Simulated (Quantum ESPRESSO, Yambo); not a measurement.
Two runs on NaF (Villiaumite).

The database entry behind the starting cell differs from later determinations by our own check (0.1 to 0.3 % short, probably kX units), so it need not match the best structure at ambient conditions.

It takes space group Fm-3m (No. 225, cubic). The conventional cell has a = 4.620 Å, b = 4.620 Å, c = 4.620 Å, α = 90.00°, β = 90.00°, γ = 90.00°. Nearest to Na lie 6 F at 2.31 Å. Nearest to F lie 6 Na at 2.31 Å. Farther neighbours and most contacts between anions are not listed.

```
Na F
1.0
     0.00000    2.31000    2.31000
     2.31000    0.00000    2.31000
     2.31000    2.31000    0.00000
Na F
1 1
Direct
  0.00000 0.00000 0.00000
  0.50000 0.50000 0.50000
```

The cell and positions come from the Crystallography Open Database and are kept as given unless a step says otherwise.

The first (Yambo, G0W0 on PBE, norm-conserving files, 6×6×6 mesh, 126 bands, screening to 231.3 eV, Godby-Needs plasmon pole) moved the gap on the mesh from 6.39 eV to 10.51 eV.

What gap does the second give (Yambo, G0W0 on PBE, norm-conserving files, 6×6×6 mesh, 298 bands, screening to 353.7 eV, Godby-Needs plasmon pole)?

10.68 eV, that is +0.17 eV from the first. More bands and a higher cutoff deepen the correlation part, unequally for the two edges.

In the G0W0 run levels were corrected at 1 k point alone, so a gap called «on the mesh» is the least over those, and an edge elsewhere would be missed.

Measured cost of this study's runs, whether or not they are used above (PBE, NaF, 2 atoms, cutoff 76 Ry), all on 4 MPI ranks of Arm Neoverse V2, shared host:

| program | run | k-mesh | bands | wall time |
| --- | --- | --- | --- | --- |
| Quantum ESPRESSO's pw.x | SCF | 8×8×8 | – | 3 s |
| Quantum ESPRESSO's pw.x | states at fixed density | 6×6×6 | 298 | 27 s |

Each time is that of one step. Some steps read the files of earlier runs, which need not all be listed here.

[Paths, hosts, dates, memory and timing lines, banners, echoed tables and standing remarks are left out of the program output.]

[Logs are printed without paths, hosts, clocks, repeated set-up lines and the standing remarks that a program may print on its own settings, such as how far it seeks lower states.]

[Runs of the session that timed out or met a known fault of the program may be left out.]

[Hosts, paths, dates, database ids (printed as entryN), source tags and the programs' standing remarks are cut or masked in the printed files.]

[This study's Quantum ESPRESSO runs used version 7.5.]
